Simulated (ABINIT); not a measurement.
## A GW chain in ABINIT: MgO (P6_3mc)

How does a plane-wave GW calculation on MgO (P6_3mc) run from the first input to the gap?

Method: LDA and many-body steps on it, plane waves, in ABINIT 10.8.3.

Report form: the programs' logs are mostly left out.

## Step 1: The starting structure

It takes space group P6_3mc (No. 186, hexagonal). The conventional cell has a = 3.308 Å, b = 3.308 Å, c = 4.983 Å, α = 90.00°, β = 90.00°, γ = 120.00°. Mg has 4 O at 1.97 to 1.99 Å nearest. Nearest to O lie 4 Mg at 1.97 to 1.99 Å. Farther neighbours and most contacts between anions are not listed.

The cell and positions are those that the Materials Project relaxed with its own functionals (PBE, PBE+U or r2SCAN), kept fixed. This is not the form that MgO usually takes at ambient conditions.

## Step 2: Ground state

This step: ABINIT 10.8.3; DFT, LDA, plane waves, norm-conserving pseudopotentials.

The ground-state density comes first.

run.abi reads:

```
acell 3*1.0 Angstrom
rprim 
  3.307786986490 0.000000000027 0.000000000000
  -1.653893493269 2.864627560595 0.000000000000
  0.000000000000 0.000000000000 4.982881670000
ntypat 2
znucl 12 8
natom 4
typat 1 1 2 2
xred 
  0.333333333333 0.666666666667 0.002159740000
  0.666666666667 0.333333333333 0.502159740000
  0.333333333333 0.666666666667 0.402440260000
  0.666666666667 0.333333333333 0.902440260000
pp_dirpath "pseudos"
pseudos "Mg.upf, O.upf"
ecut 38
ngkpt 6 6 4
nshiftk 1
shiftk 0 0 0
kptopt 1
chksymbreak 0
nband 22
occopt 1
tolvrs 1e-10
nstep 60
prtwf 0
indata_prefix "in"
outdata_prefix "out"
tmpdata_prefix "tmp"
```

Launch:

```
OMP_NUM_THREADS=1 mpirun -n 4 abinit run.abi > log
```

Run time: 18 s. Hardware: 4 MPI ranks of Arm Neoverse V1, shared host; peak memory 0.31 GiB.

This step gave:

```yaml
total_energy: -4131.0490 eV
gap: 3.379 eV
k_of_the_valence_top: 0, 0, 0
k_of_the_conduction_bottom: 0, 0, 0
least_direct_gap: 3.379 eV
pressure: -5.282 GPa
```

The gap is direct, at Γ.

The cutoff was set for levels, not for stress, so the pressure can be off by some GPa.

## Step 3: Bands along the symmetry lines

The cheap functional maps the bands first; the places of the edges decide which points the dearer methods must see.

run.abi reads:

```
acell 3*1.0 Angstrom
rprim 
  3.307786986490 0.000000000027 0.000000000000
  -1.653893493269 2.864627560595 0.000000000000
  0.000000000000 0.000000000000 4.982881670000
ntypat 2
znucl 12 8
natom 4
typat 1 1 2 2
xred 
  0.333333333333 0.666666666667 0.002159740000
  0.666666666667 0.333333333333 0.502159740000
  0.333333333333 0.666666666667 0.402440260000
  0.666666666667 0.333333333333 0.902440260000
pp_dirpath "pseudos"
pseudos "Mg.upf, O.upf"
ecut 38
iscf -2
irdden 1
kptopt 0
nkpt 75
kpt 
  0.00000000 0.00000000 0.00000000
  0.06250000 0.00000000 0.00000000
  0.12500000 0.00000000 0.00000000
  0.18750000 0.00000000 0.00000000
  0.25000000 0.00000000 0.00000000
  0.31250000 0.00000000 0.00000000
  0.37500000 0.00000000 0.00000000
  0.43750000 0.00000000 0.00000000
  0.50000000 0.00000000 0.00000000
  0.47916667 0.04166667 0.00000000
  0.45833333 0.08333333 0.00000000
  0.43750000 0.12500000 0.00000000
  0.41666666 0.16666666 0.00000000
  0.39583333 0.20833333 0.00000000
  0.37500000 0.25000000 0.00000000
  0.35416666 0.29166666 0.00000000
  0.33333333 0.33333333 0.00000000
  0.29166666 0.29166666 0.00000000
  0.25000000 0.25000000 0.00000000
  0.20833333 0.20833333 0.00000000
  0.16666666 0.16666666 0.00000000
  0.12500000 0.12500000 0.00000000
  0.08333333 0.08333333 0.00000000
  0.04166667 0.04166667 0.00000000
  0.00000000 0.00000000 0.00000000
  0.00000000 0.00000000 0.06250000
  0.00000000 0.00000000 0.12500000
  0.00000000 0.00000000 0.18750000
  0.00000000 0.00000000 0.25000000
  0.00000000 0.00000000 0.31250000
  0.00000000 0.00000000 0.37500000
  0.00000000 0.00000000 0.43750000
  0.00000000 0.00000000 0.50000000
  0.06250000 0.00000000 0.50000000
  0.12500000 0.00000000 0.50000000
  0.18750000 0.00000000 0.50000000
  0.25000000 0.00000000 0.50000000
  0.31250000 0.00000000 0.50000000
  0.37500000 0.00000000 0.50000000
  0.43750000 0.00000000 0.50000000
  0.50000000 0.00000000 0.50000000
  0.47916667 0.04166667 0.50000000
  0.45833333 0.08333333 0.50000000
  0.43750000 0.12500000 0.50000000
  0.41666666 0.16666666 0.50000000
  0.39583333 0.20833333 0.50000000
  0.37500000 0.25000000 0.50000000
  0.35416666 0.29166666 0.50000000
  0.33333333 0.33333333 0.50000000
  0.29166666 0.29166666 0.50000000
  0.25000000 0.25000000 0.50000000
  0.20833333 0.20833333 0.50000000
  0.16666666 0.16666666 0.50000000
  0.12500000 0.12500000 0.50000000
  0.08333333 0.08333333 0.50000000
  0.04166667 0.04166667 0.50000000
  0.00000000 0.00000000 0.50000000
  0.50000000 0.00000000 0.50000000
  0.50000000 0.00000000 0.43750000
  0.50000000 0.00000000 0.37500000
  0.50000000 0.00000000 0.31250000
  0.50000000 0.00000000 0.25000000
  0.50000000 0.00000000 0.18750000
  0.50000000 0.00000000 0.12500000
  0.50000000 0.00000000 0.06250000
  0.50000000 -0.00000000 0.00000000
  0.33333333 0.33333333 0.50000000
  0.33333333 0.33333333 0.43750000
  0.33333333 0.33333333 0.37500000
  0.33333333 0.33333333 0.31250000
  0.33333333 0.33333333 0.25000000
  0.33333333 0.33333333 0.18750000
  0.33333333 0.33333333 0.12500000
  0.33333333 0.33333333 0.06250000
  0.33333333 0.33333333 0.00000000
istwfk *1
nband 27
nbdbuf 6
tolwfr 1e-07
nstep 50
prtwf 0
prtvol 0
indata_prefix "in"
outdata_prefix "out"
tmpdata_prefix "tmp"
```

It took 21 s on 4 MPI ranks; peak memory 0.36 GiB.

Numbers from this step:

* gap: 3.379 eV
* k of the valence top: 0, 0, 0
* k of the conduction bottom: 0, 0, 0
* least direct gap: 3.379 eV

The gap is 3.379 eV, as in the run before at this level.

Electronic bands along the path, in eV, zero at the top of the highest filled band:

```
    point  band 13  band 14  band 15  band 16  band 17  band 18  band 19  band 20
        Γ    -0.79    -0.45    -0.45     0.00     3.38     8.33    10.16    13.87
  halfway    -1.52    -1.10    -0.46    -0.25     5.46     9.14     9.85    11.00
        M    -1.79    -1.33    -0.85    -0.52     7.60     7.93     9.06    10.56
  halfway    -1.73    -1.58    -0.94    -0.87     7.87     8.16     9.25    10.51
        K    -1.99    -1.31    -1.24    -1.24     8.12     8.20     9.96     9.96
  halfway    -1.83    -1.08    -0.65    -0.33     5.95     9.01    10.24    10.51
        Γ    -0.79    -0.45    -0.45     0.00     3.38     8.33    10.16    13.87
  halfway    -0.74    -0.74    -0.50    -0.50     4.27     7.43    11.13    13.92
        A    -0.62    -0.62    -0.62    -0.62     5.87     5.87    12.99    12.99
  halfway    -0.82    -0.82    -0.79    -0.79     6.78     6.78    11.37    11.37
        L    -0.95    -0.95    -0.73    -0.73     7.21     7.21    10.62    10.62
  halfway    -1.56    -1.56    -0.48    -0.48     7.68     7.68    10.32    10.32
        H    -2.15    -2.15    -0.39    -0.39     8.31     8.31     9.75     9.75
  halfway    -1.09    -1.09    -0.65    -0.65     7.02     7.02    11.12    11.12
        A    -0.62    -0.62    -0.62    -0.62     5.87     5.87    12.99    12.99
jump to L    -0.95    -0.95    -0.73    -0.73     7.21     7.21    10.62    10.62
  halfway    -1.37    -1.22    -0.66    -0.59     7.30     7.50     9.98    10.64
        M    -1.79    -1.33    -0.85    -0.52     7.60     7.93     9.06    10.56
jump to H    -2.15    -2.15    -0.39    -0.39     8.31     8.31     9.75     9.75
  halfway    -2.43    -1.58    -0.73    -0.73     8.19     8.29     9.86     9.86
        K    -1.99    -1.31    -1.24    -1.24     8.12     8.20     9.96     9.96
```

## Step 4: Empty states on the mesh, 3×3×4 mesh, 881 bands

The sums over transitions need many empty states on a uniform mesh; this step solves for them.

run.abi reads:

```
acell 3*1.0 Angstrom
rprim 
  3.307786986490 0.000000000027 0.000000000000
  -1.653893493269 2.864627560595 0.000000000000
  0.000000000000 0.000000000000 4.982881670000
ntypat 2
znucl 12 8
natom 4
typat 1 1 2 2
xred 
  0.333333333333 0.666666666667 0.002159740000
  0.666666666667 0.333333333333 0.502159740000
  0.333333333333 0.666666666667 0.402440260000
  0.666666666667 0.333333333333 0.902440260000
pp_dirpath "pseudos"
pseudos "Mg.upf, O.upf"
ecut 38
ngkpt 3 3 4
nshiftk 1
shiftk 0 0 0
kptopt 1
chksymbreak 0
irdden 1
istwfk *1
nband 881
prtvol 0
optdriver 6
gwr_task "HDIAGO"
paral_kgb 0
occopt 1
indata_prefix "in"
outdata_prefix "out"
tmpdata_prefix "tmp"
```

The job ended after 1.9 min (4 MPI ranks; peak memory 3.1 GiB; 7.7 min of CPU time).

This step gave:

| Item | Value |
| --- | --- |
| gap | 3.379 eV |
| k of the valence top | 0, 0, 0 |
| k of the conduction bottom | 0, 0, 0 |
| least direct gap | 3.379 eV |
| k points computed | 9 |
| lowest point of the top converged band, above the valence top | 385.2479 eV |

On this mesh the gap is 3.379 eV.

## Step 5: Screening, 3×3×4 mesh, 606 bands, screening to 390.5 eV

The RPA dielectric matrix is built and inverted for each q.

This step: RPA screening on LDA, plane waves, norm-conserving pseudopotentials.

Edit run.abi of step 4 so:

```diff
@@ -22,10 +22,11 @@
 chksymbreak 0
-irdden 1
 istwfk *1
-nband 881
-prtvol 0
-optdriver 6
-gwr_task "HDIAGO"
-paral_kgb 0
 occopt 1
+irdwfk 1
+optdriver 3
+nband 606
+ecuteps 14.35
+inclvkb 2
+awtr 1
+symchi 1
 indata_prefix "in"
```

Run time: 16 min. Hardware: 4 MPI ranks; peak memory 4.7 GiB; 63 min of CPU time.

This step gave:

| Property | Result |
| --- | --- |
| ε∞ with local fields, on this mesh, along the program's q direction | 3.082 |
| the same without local fields | 3.339 |
| plasma frequency | 30.57 eV |
| plane waves in the screening matrix | 845 |

Local fields lower ε∞ by 8 %. On a Γ-centred mesh this coarse the value itself is usually too large, while a short band sum pulls it down.

## Step 6: Self-energy, 3×3×4 mesh, 606 bands, screening to 390.5 eV

The self-energy is evaluated for the states that the input lists, and the levels follow from it, in one-shot runs by the linearised quasiparticle equation.

This step: G0W0 on LDA, plane waves, norm-conserving pseudopotentials.

Edit run.abi of step 5 so:

```diff
@@ -25,8 +25,17 @@
 irdwfk 1
-optdriver 3
+optdriver 4
 nband 606
+gwcalctyp 0
+ecutsigx 38
+symsigma 1
+nkptgw 2
+kptgw 
+  0.0000000000 0.0000000000 0.0000000000
+  0.0000000000 0.0000000000 0.5000000000
+bdgw 
+  14 18
+  13 18
 ecuteps 14.35
-inclvkb 2
-awtr 1
-symchi 1
+irdscr 1
+ppmodel 1
 indata_prefix "in"
```

It took 8.3 min on 4 MPI ranks; peak memory 5.8 GiB; 33 min of CPU time.

Numbers from this step:

| Property | Result |
| --- | --- |
| G0W0 gap on the points computed | 5.779 eV |
| starting gap on the mesh | 3.379 eV |
| k of the valence top | 0, 0, 0 |
| k of the conduction bottom | 0, 0, 0 |
| Z at the valence top | 0.79 |
| Z at the conduction bottom | 0.855 |
| least direct G0W0 gap on the computed points | 5.779 eV |

The gap on the mesh goes from 3.38 eV to 5.78 eV, a correction of +2.40 eV.

Limits: finite bands, cutoff and mesh; coarse k mesh. v1 is the top filled band, c1 the lowest empty one. Levels before and after the correction, in eV, zero at the valence-band top of each column:

```
           conduction bottom  valence top
Kohn-Sham               3.38         0.00
     G0W0               5.78         0.00
```

```
             level  energy (eV)
Kohn-Sham  Γ v3-v2       -0.446
Kohn-Sham     Γ v1        0.000
Kohn-Sham     Γ c1        3.379
Kohn-Sham     Γ c2        8.335
     G0W0  Γ v3-v2       -0.572
     G0W0     Γ v1        0.000
     G0W0     Γ c1        5.779
     G0W0     Γ c2       11.127
```

## Step 7: Where the time went

Times are wall times on 4 MPI ranks of Arm Neoverse V1, shared host, good to a factor of about two.

```
                          step     time  share  memory (GiB)
                  ground state     18 s    1 %          0.31
bands along the symmetry lines     21 s    1 %          0.36
      empty states on the mesh  1.9 min    7 %           3.1
                     screening   16 min   59 %           4.7
                   self-energy  8.3 min   31 %           5.8
```

## Step 8: What came out

```
LDA gap              : 3.38 eV, direct
G0W0 gap on the mesh : 5.78 eV
GW settings          : 3×3×4 mesh, 606 bands, screening to 390.5 eV, Godby-Needs plasmon pole
known limits         : not at the basis limit; coarse k mesh
```

In words: G0W0 moves the gap on the mesh from 3.38 eV to 5.78 eV (+2.40 eV), with Z of 0.79 and 0.85 at the edges. Local fields lower the RPA ε∞ on this mesh from 3.34 to 3.08; a Γ-centred mesh this coarse tends to raise both, most where the direct gap is narrow, while a short band sum lowers them. Only 2 of the mesh's irreducible points were corrected, so a valley elsewhere could overtake. The dearest step here is «screening». Bands and cutoff are finite, so the gap is not at the basis limit. The miss can reach some tenths of an eV and take either sign; the mesh is an error of its own. In the G0W0 run levels were corrected at 2 k points alone, so a gap called «on the mesh» is the least over those, and an edge elsewhere would be missed. The 3×3×4 mesh is coarse for this cell, which bears on the long-range parts of exchange and screening.

[Paths, hosts, dates, memory and timing lines, banners, echoed tables and standing remarks are left out of the program output.]

[Logs are printed without paths, hosts, clocks, repeated set-up lines and the standing remarks that a program may print on its own settings, such as how far it seeks lower states.]

[Runs of the session that timed out or met a known fault of the program may be left out.]

[Hosts, paths, dates, database ids (printed as entryN), source tags and the programs' standing remarks are cut or masked in the printed files.]

[G0W0 gaps are taken among the corrected bands and points alone; a level outside them can change the order at an edge.]

[Where the unnamed code stands beside ABINIT at settings called matched, ABINIT's density can come from a denser mesh and the files from another edition; pairs whose starting gaps differed by over 0.03 eV were left out, so agreement reads better than it is.]
